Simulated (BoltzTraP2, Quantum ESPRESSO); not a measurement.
# K2Te: band edges, effective masses and transport, part 3 of 7

Wanted: the gap, valleys, effective masses and constant-relaxation-time transport of K2Te.

Quantum ESPRESSO 7.5; DFT LDA, scalar-relativistic, plane waves, GBRV ultrasoft pseudopotentials.

So far, gap on the ground-state mesh (eV): step 2 (a first look on a coarse mesh) 1.96; step 3 (relaxing the structure) 2.19. The relaxed cell has a = 7.873 Å (conventional setting).

The database entry behind the starting cell differs from later determinations by our own check (0.1 to 0.3 % short, probably kX units), so it need not match the best structure at ambient conditions.

### 4. Ground state

The self-consistent density of the unstrained cell, on which its band runs build.

The input, scf.in:

```
&control
   calculation = 'scf'
   prefix = 'x'
   outdir = './tmp'
   pseudo_dir = './pseudo'
   tprnfor = .true.
   tstress = .true.
/
&system
   ibrav = 0
   nat = 3
   ntyp = 2
   ecutwfc = 40.0
   ecutrho = 240.0
   occupations = 'fixed'
   nbnd = 14
/
&electrons
   conv_thr = 1.0d-12
   mixing_beta = 0.7
   electron_maxstep = 100
/
ATOMIC_SPECIES
 K      39.0983  K.upf
 Te    127.6000  Te.upf
CELL_PARAMETERS angstrom
     0.000000000    3.936722228    3.936722228
     3.936722228    0.000000000    3.936722228
     3.936722228    3.936722228    0.000000000
ATOMIC_POSITIONS crystal
 K      0.250000000   0.250000000   0.250000000
 K      0.750000000   0.750000000   0.750000000
 Te     0.000000000   0.000000000   0.000000000
K_POINTS automatic
 6 6 6 0 0 0
```

Run with:

```bash
$ OMP_NUM_THREADS=1 mpirun -n 4 pw.x -nk 4 -in scf.in > scf.out
```

Log:

```text
[banner, memory and clock lines left out]
Program PWSCF v.7.5

     Message from routine setup:
     using ibrav=0 with symmetry is DISCOURAGED, use correct ibrav instead

     G-vector sticks info

     bravais-lattice index     =            0
     lattice parameter (alat)  =      10.5208  a.u.
     unit-cell volume          =     823.4380 (a.u.)^3
     number of atoms/cell      =            3
     number of atomic types    =            2
     number of electrons       =        24.00
     number of Kohn-Sham states=           14
     kinetic-energy cutoff     =      40.0000  Ry
     charge density cutoff     =     240.0000  Ry
     scf convergence threshold =      1.0E-12
     mixing beta               =       0.7000
     number of iterations used =            8  plain     mixing
     Exchange-correlation= SLA  PZ   NOGX NOGC
                           (   1   1   0   0   0   0   0)

     celldm(1)=  10.520797  celldm(2)=   0.000000  celldm(3)=   0.000000
     celldm(4)=   0.000000  celldm(5)=   0.000000  celldm(6)=   0.000000

     crystal axes: (cart. coord. in units of alat)
               a(1) = (   0.000000   0.707107   0.707107 )
               a(2) = (   0.707107   0.000000   0.707107 )
               a(3) = (   0.707107   0.707107   0.000000 )

     reciprocal axes: (cart. coord. in units 2 pi/alat)
               b(1) = ( -0.707107  0.707107  0.707107 )
               b(2) = (  0.707107 -0.707107  0.707107 )
               b(3) = (  0.707107  0.707107 -0.707107 )

     PseudoPot. # 1 for K  read from file:
     ./pseudo/K.upf
     Pseudo is Ultrasoft + core correction, Zval =  9.0
     Using radial grid of  841 points,  6 beta functions with:
                l(1) =   0
                l(2) =   0
                l(3) =   1
                l(4) =   1
                l(5) =   2
                l(6) =   2
     Q(r) pseudized with  6 coefficients,  rinner =    1.500   1.500   1.500
                                                       1.500   1.500

     PseudoPot. # 2 for Te read from file:
     ./pseudo/Te.upf
     Pseudo is Ultrasoft + core correction, Zval =  6.0
     Using radial grid of  891 points,  5 beta functions with:
                l(1) =   0
                l(2) =   0
                l(3) =   1
                l(4) =   1
                l(5) =   2
     Q(r) pseudized with  6 coefficients,  rinner =    1.800   1.800   1.800
                                                       1.800   1.800

     atomic species   valence    mass     pseudopotential
     K                 9.00    39.09830     K ( 1.00)
     Te                6.00   127.60000     Te( 1.00)

     48 Sym. Ops., with inversion, found

   Cartesian axes

     site n.     atom                  positions (alat units)
         1        K      tau(   1) = (   0.3535534   0.3535534   0.3535534  )
         2        K      tau(   2) = (   1.0606602   1.0606602   1.0606602  )
         3        Te     tau(   3) = (   0.0000000   0.0000000   0.0000000  )

     number of k points=    16
                       cart. coord. in units 2pi/alat
        k(    1) = (   0.0000000   0.0000000   0.0000000), wk =   0.0092593
        k(    2) = (   0.1178511   0.1178511  -0.1178511), wk =   0.0740741
        k(    3) = (   0.2357023   0.2357023  -0.2357023), wk =   0.0740741
        k(    4) = (  -0.3535534  -0.3535534   0.3535534), wk =   0.0370370
        k(    5) = (   0.2357023   0.0000000  -0.0000000), wk =   0.0555556
        k(    6) = (   0.3535534   0.1178511  -0.1178511), wk =   0.2222222
        k(    7) = (  -0.2357023  -0.4714045   0.4714045), wk =   0.2222222
        k(    8) = (  -0.1178511  -0.3535534   0.3535534), wk =   0.2222222
        k(    9) = (   0.0000000  -0.2357023   0.2357023), wk =   0.1111111
        k(   10) = (   0.4714045   0.0000000  -0.0000000), wk =   0.0555556
        k(   11) = (  -0.1178511  -0.5892557   0.5892557), wk =   0.2222222
        k(   12) = (  -0.0000000  -0.4714045   0.4714045), wk =   0.1111111
        k(   13) = (  -0.7071068   0.0000000   0.0000000), wk =   0.0277778
        k(   14) = (  -0.2357023  -0.4714045   0.7071068), wk =   0.2222222
        k(   15) = (  -0.1178511  -0.3535534   0.5892557), wk =   0.2222222
        k(   16) = (  -0.7071068   0.2357023   0.0000000), wk =   0.1111111

     Dense  grid:    51493 G-vectors     FFT dimensions: (  54,  54,  54)

     Smooth grid:    27989 G-vectors     FFT dimensions: (  45,  45,  45)

     Initial potential from superposition of free atoms

     starting charge      22.9942, renormalised to      24.0000
     Starting wfcs are   20 randomized atomic wfcs

     per-process dynamical memory:    40.1 Mb

     Self-consistent Calculation

     iteration #  1     ecut=    40.00 Ry     beta= 0.70
     Davidson diagonalization with overlap
     ethr =  1.00E-02,  avg # of iterations =  3.9

     total energy              =    -140.50298372 Ry
     estimated scf accuracy    <       0.39216778 Ry

     iteration #  2     ecut=    40.00 Ry     beta= 0.70
     Davidson diagonalization with overlap
     ethr =  1.63E-03,  avg # of iterations =  4.8

     total energy              =    -140.66009527 Ry
     estimated scf accuracy    <       0.11896972 Ry

     iteration #  3     ecut=    40.00 Ry     beta= 0.70
     Davidson diagonalization with overlap
     ethr =  4.96E-04,  avg # of iterations =  4.1

     total energy              =    -140.68689675 Ry
     estimated scf accuracy    <       0.00316391 Ry

     iteration #  4     ecut=    40.00 Ry     beta= 0.70
     Davidson diagonalization with overlap
     c_bands:  1 eigenvalues not converged
     ethr =  1.32E-05,  avg # of iterations = 12.9

     total energy              =    -140.69332589 Ry
     estimated scf accuracy    <       0.00099113 Ry

     iteration #  5     ecut=    40.00 Ry     beta= 0.70
     Davidson diagonalization with overlap
     ethr =  4.13E-06,  avg # of iterations =  4.9

     total energy              =    -140.69360355 Ry
     estimated scf accuracy    <       0.00082566 Ry

     iteration #  6     ecut=    40.00 Ry     beta= 0.70
     Davidson diagonalization with overlap
     ethr =  3.44E-06,  avg # of iterations =  2.0

     total energy              =    -140.69368254 Ry
     estimated scf accuracy    <       0.00005287 Ry

     iteration #  7     ecut=    40.00 Ry     beta= 0.70
     Davidson diagonalization with overlap
     ethr =  2.20E-07,  avg # of iterations =  7.1

     total energy              =    -140.69374113 Ry
     estimated scf accuracy    <       0.00003271 Ry

     iteration #  8     ecut=    40.00 Ry     beta= 0.70
     Davidson diagonalization with overlap
[...]
total energy              =    -140.69374866 Ry
     estimated scf accuracy    <       0.00000002 Ry

     iteration # 13     ecut=    40.00 Ry     beta= 0.70
     Davidson diagonalization with overlap
     ethr =  9.36E-11,  avg # of iterations =  4.4

     total energy              =    -140.69374863 Ry
     estimated scf accuracy    <       0.00000005 Ry

     iteration # 14     ecut=    40.00 Ry     beta= 0.70
     Davidson diagonalization with overlap
     ethr =  9.36E-11,  avg # of iterations =  5.1

     total energy              =    -140.69374866 Ry
     estimated scf accuracy    <       0.00000007 Ry

     iteration # 15     ecut=    40.00 Ry     beta= 0.70
     Davidson diagonalization with overlap
     ethr =  9.36E-11,  avg # of iterations =  2.0

     total energy              =    -140.69374866 Ry
     estimated scf accuracy    <       0.00000003 Ry

     iteration # 16     ecut=    40.00 Ry     beta= 0.70
     Davidson diagonalization with overlap
     ethr =  9.36E-11,  avg # of iterations =  2.0

     total energy              =    -140.69374865 Ry
     estimated scf accuracy    <       0.00000001 Ry

     iteration # 17     ecut=    40.00 Ry     beta= 0.70
     Davidson diagonalization with overlap
     ethr =  6.22E-11,  avg # of iterations =  4.0

     total energy              =    -140.69374866 Ry
     estimated scf accuracy    <          2.4E-09 Ry

     iteration # 18     ecut=    40.00 Ry     beta= 0.70
     Davidson diagonalization with overlap
     ethr =  9.80E-12,  avg # of iterations =  3.7

     total energy              =    -140.69374866 Ry
     estimated scf accuracy    <          7.3E-10 Ry

     iteration # 19     ecut=    40.00 Ry     beta= 0.70
     Davidson diagonalization with overlap
     ethr =  3.04E-12,  avg # of iterations =  3.1

     total energy              =    -140.69374866 Ry
     estimated scf accuracy    <          4.1E-10 Ry

     iteration # 20     ecut=    40.00 Ry     beta= 0.70
     Davidson diagonalization with overlap
     ethr =  1.71E-12,  avg # of iterations =  4.1

     total energy              =    -140.69374866 Ry
     estimated scf accuracy    <          7.3E-12 Ry

     iteration # 21     ecut=    40.00 Ry     beta= 0.70
     Davidson diagonalization with overlap
     ethr =  1.00E-13,  avg # of iterations =  6.2

     total energy              =    -140.69374866 Ry
     estimated scf accuracy    <          2.7E-11 Ry

     iteration # 22     ecut=    40.00 Ry     beta= 0.70
     Davidson diagonalization with overlap
     ethr =  1.00E-13,  avg # of iterations =  4.2

     total energy              =    -140.69374866 Ry
     estimated scf accuracy    <          6.8E-11 Ry

     iteration # 23     ecut=    40.00 Ry     beta= 0.70
     Davidson diagonalization with overlap
     ethr =  1.00E-13,  avg # of iterations =  1.0

     total energy              =    -140.69374866 Ry
     estimated scf accuracy    <          6.8E-11 Ry

     iteration # 24     ecut=    40.00 Ry     beta= 0.70
     Davidson diagonalization with overlap
     ethr =  1.00E-13,  avg # of iterations =  4.2

     total energy              =    -140.69374866 Ry
     estimated scf accuracy    <          1.9E-12 Ry

     iteration # 25     ecut=    40.00 Ry     beta= 0.70
     Davidson diagonalization with overlap
     ethr =  1.00E-13,  avg # of iterations =  1.2

     total energy              =    -140.69374866 Ry
     estimated scf accuracy    <          1.2E-12 Ry

     iteration # 26     ecut=    40.00 Ry     beta= 0.70
     Davidson diagonalization with overlap
     ethr =  1.00E-13,  avg # of iterations =  1.0

     End of self-consistent calculation

          k = 0.0000 0.0000 0.0000 (  3527 PWs)   bands (ev):

   -26.7571 -26.7125 -10.5285 -10.5285 -10.5285 -10.3728 -10.3728 -10.3728
    -6.4494   2.1407   2.1407   2.1407   4.4441   7.1021

          k = 0.1179 0.1179-0.1179 (  3545 PWs)   bands (ev):

   -26.7540 -26.7154 -10.5253 -10.5199 -10.5199 -10.3985 -10.3843 -10.3843
    -6.3985   1.8694   2.1665   2.1665   5.0379   7.1030

          k = 0.2357 0.2357-0.2357 (  3500 PWs)   bands (ev):

   -26.7455 -26.7233 -10.5195 -10.4939 -10.4939 -10.4453 -10.4144 -10.4144
    -6.2987   1.5404   2.2176   2.2176   5.9630   7.5625

          k =-0.3536-0.3536 0.3536 (  3498 PWs)   bands (ev):

   -26.7343 -26.7343 -10.5193 -10.4658 -10.4601 -10.4601 -10.4506 -10.4506
    -6.2499   1.4300   2.2430   2.2430   6.3771   6.9233

          k = 0.2357 0.0000-0.0000 (  3543 PWs)   bands (ev):

   -26.7532 -26.7161 -10.5399 -10.5399 -10.4793 -10.4484 -10.3661 -10.3661
    -6.3823   1.8034   2.1712   2.1712   5.2173   6.8328

          k = 0.3536 0.1179-0.1179 (  3516 PWs)   bands (ev):

   -26.7473 -26.7215 -10.5485 -10.5379 -10.5099 -10.4333 -10.3773 -10.3723
    -6.3007   1.5777   2.1633   2.2108   5.8741   6.7953

          k =-0.2357-0.4714 0.4714 (  3521 PWs)   bands (ev):

   -26.7379 -26.7305 -10.5748 -10.5209 -10.5127 -10.4130 -10.4002 -10.3905
    -6.2367   1.5108   2.0855   2.2454   6.1161   6.8016

          k =-0.1179-0.3536 0.3536 (  3521 PWs)   bands (ev):

   -26.7407 -26.7278 -10.5773 -10.4991 -10.4702 -10.4537 -10.4409 -10.3636
    -6.2522   1.5553   2.0606   2.2412   6.2313   6.7911

          k = 0.0000-0.2357 0.2357 (  3521 PWs)   bands (ev):

   -26.7493 -26.7196 -10.5549 -10.4931 -10.4840 -10.4499 -10.4227 -10.3598
    -6.3325   1.6791   2.1315   2.2019   5.7207   7.0382

          k = 0.4714 0.0000-0.0000 (  3519 PWs)   bands (ev):

   -26.7454 -26.7231 -10.5924 -10.5607 -10.5607 -10.3779 -10.3532 -10.3532
    -6.2553   1.4357   2.2280   2.2280   5.5753   6.9840

          k =-0.1179-0.5893 0.5893 (  3497 PWs)   bands (ev):

   -26.7405 -26.7277 -10.6366 -10.5586 -10.5551 -10.3643 -10.3610 -10.3425
    -6.2092   1.4425   2.1109   2.2510   5.4600   6.8183

          k =-0.0000-0.4714 0.4714 (  3498 PWs)   bands (ev):

   -26.7341 -26.7341 -10.6297 -10.5388 -10.5216 -10.4023 -10.3929 -10.3361
    -6.2081   1.6946   1.8035   2.2574   5.7286   6.9994

          k =-0.7071 0.0000 0.0000 (  3490 PWs)   bands (ev):

   -26.7414 -26.7266 -10.6611 -10.5708 -10.5708 -10.3465 -10.3465 -10.3258
    -6.1949   1.3268   2.2542   2.2542   5.2171   6.5247

          k =-0.2357-0.4714 0.7071 (  3513 PWs)   bands (ev):

   -26.7416 -26.7268 -10.5990 -10.5562 -10.5075 -10.4136 -10.3846 -10.3474
    -6.2386   1.5489   2.0407   2.2327   5.8199   7.2301

          k =-0.1179-0.3536 0.5893 (  3518 PWs)   bands (ev):

   -26.7341 -26.7341 -10.6240 -10.5694 -10.4625 -10.4613 -10.3545 -10.3511
    -6.2081   1.6561   1.8594   2.2393   5.7276   7.1712

          k =-0.7071 0.2357 0.0000 (  3506 PWs)   bands (ev):

   -26.7378 -26.7303 -10.6501 -10.5821 -10.5163 -10.4045 -10.3418 -10.3309
    -6.1943   1.5318   1.9893   2.2303   5.4383   6.9318

     highest occupied, lowest unoccupied level (ev):     2.2574    4.4441

!    total energy              =    -140.69374866 Ry
     estimated scf accuracy    <          5.9E-13 Ry

     The total energy is the sum of the following terms:
     one-electron contribution =     -58.62490882 Ry
     hartree contribution      =      34.75029646 Ry
     xc contribution           =     -32.29821021 Ry
     ewald contribution        =     -84.52092609 Ry

     convergence has been achieved in  26 iterations

     Forces acting on atoms (cartesian axes, Ry/au):

     atom    1 type  1   force =    -0.00000000    0.00000000   -0.00000000
     atom    2 type  1   force =     0.00000000   -0.00000000    0.00000000
     atom    3 type  2   force =    -0.00000000   -0.00000000    0.00000000

     Total force =     0.000000     Total SCF correction =     0.000000

     Computing stress (Cartesian axis) and pressure

          total   stress  (Ry/bohr**3)                   (kbar)     P=       -3.31
  -0.00002251  -0.00000000  -0.00000000           -3.31       -0.00       -0.00
  -0.00000000  -0.00002251  -0.00000000           -0.00       -3.31       -0.00
  -0.00000000  -0.00000000  -0.00002251           -0.00       -0.00       -3.31

     XML data file, charge density, pseudopotentials, collected wavefunctions
```

The job ended after 15 s (4 MPI ranks of Arm Neoverse V2, shared host; peak memory 0.13 GiB; 58 s of CPU time).

At this level the gap is 2.19 eV on the k-mesh of the self-consistent run, which can miss the band edges.

(Continued in part 4 of 7.)

[Launcher and loader lines and one remark on files are left out of these logs.]

[Logs are printed without paths, hosts, clocks, repeated set-up lines and the standing remarks that a program may print on its own settings, such as how far it seeks lower states.]

[Hosts, paths, dates, database ids (printed as entryN), source tags and the programs' standing remarks are cut or masked in the printed files.]
